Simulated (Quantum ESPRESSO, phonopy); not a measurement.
## LiH: zero-point energy against volume, fitted and tested on a withheld row

The database entry behind the starting cell differs from later determinations by our own check (the deuteride, about 0.2 % short), so it need not match the best structure at ambient conditions.

System: LiH, 1 Li and 1 H in the cell, space group Fm-3m. From the study “LiH (Fm-3m): a volume series of phonon spectra”.

Method: DFT LDA, scalar-relativistic, plane waves, GBRV ultrasoft pseudopotentials (Quantum ESPRESSO 7.5). Settings shared by all rows: cutoff 45 Ry. The supercell is 9.2 Å across at its narrowest and was not tested against a larger one: only its own wavevectors are exact, and acoustic branches between them, with the entropy at low temperature, can be off.

The table, with one value held back:

```csv
volume (Å³/atom),zero-point energy (meV/atom)
7.249,121.09
7.3611,119.30
7.4732,117.56
7.5853,115.86
7.6974,114.20
7.8469,?
```

What zero-point energy should the row at volume = 7.8469 Å³/atom hold? Fit a suitable law to the other rows.

**Law.** The zero-point energy is half the sum of ħω, so with a mean Grüneisen parameter its logarithm is a straight line in u = ln(V/7.5853). In symbols, ln E_zp = c0 + c1 u, with zero-point energy in meV/atom.

**Fit.** Least squares on 5 rows: the means are -0.0151142 for u and 4.76708 for ln E_zp; the sums about the means are Sxx = 0.00225141 and Sxy = -0.00219373. So c1 = Sxy/Sxx = -0.97438 and c0 = 4.76708 − c1 × (-0.0151142) = 4.75235.

```csv
volume (Å³/atom),u,ln E_zp,computed,fit,computed − fit
7.249,-0.045349,4.7965,121.09,121.090,0.000
7.3611,-0.030003,4.7816,119.30,119.293,0.007
7.4732,-0.014889,4.7669,117.56,117.549,0.011
7.5853,0,4.7524,115.86,115.856,0.004
7.6974,0.01467,4.7380,114.20,114.212,-0.012
```

The slope gives a mean γ = −c1 = 0.974, weighted by frequency.

**Prediction.** At volume = 7.8469 Å³/atom, u = 0.033906, the fit gives ln E_zp = 4.7193, so the law predicts 112.091 meV/atom. The computed value is 112.02 meV/atom, 0.071 below the prediction (0.1 % of it). The row lies beyond the fitted rows, so this is an extrapolation.

Measured cost of this study's runs, whether or not they are used above (LDA, LiH, cutoff 45 Ry), on shared hosts:

| program | run | atoms | k-mesh | supercell | hardware | runs | wall time |
| --- | --- | --- | --- | --- | --- | --- | --- |
| Quantum ESPRESSO's pw.x | SCF | 2 | 8×8×8 | – | 8 MPI ranks of Arm Neoverse V1 | 1 | 1.1 s |
| Quantum ESPRESSO's pw.x | cell relaxation | 2 | 10×10×10 | – | 8 MPI ranks of Arm Neoverse V1 | 1 | 2.8 s |
| Quantum ESPRESSO's pw.x | SCF | 2 | 12×12×12 | – | 8 MPI ranks of Arm Neoverse V1 | 6 | 1.2 s each |
| Quantum ESPRESSO's ph.x | phonons by linear response | 2 | 12×12×12 | – | 8 MPI ranks of Arm Neoverse V1 | 6 | 5.9 to 6.6 s each |
| Quantum ESPRESSO's pw.x | SCF | 128 in the unit cell | 2×2×2 | 4×4×4 | 4 MPI ranks of Arm Neoverse V1 | 7 | 12 to 16 min each |

Each time is that of one step. Some steps read the files of earlier runs, which need not all be listed here.

[Logs are printed without paths, hosts, clocks, repeated set-up lines and the standing remarks that a program may print on its own settings, such as how far it seeks lower states.]

[Hosts, paths, dates, database ids (printed as entryN), source tags and the programs' standing remarks are cut or masked in the printed files.]

[A step with changed settings may run another functional than the one named; its input shows which.]
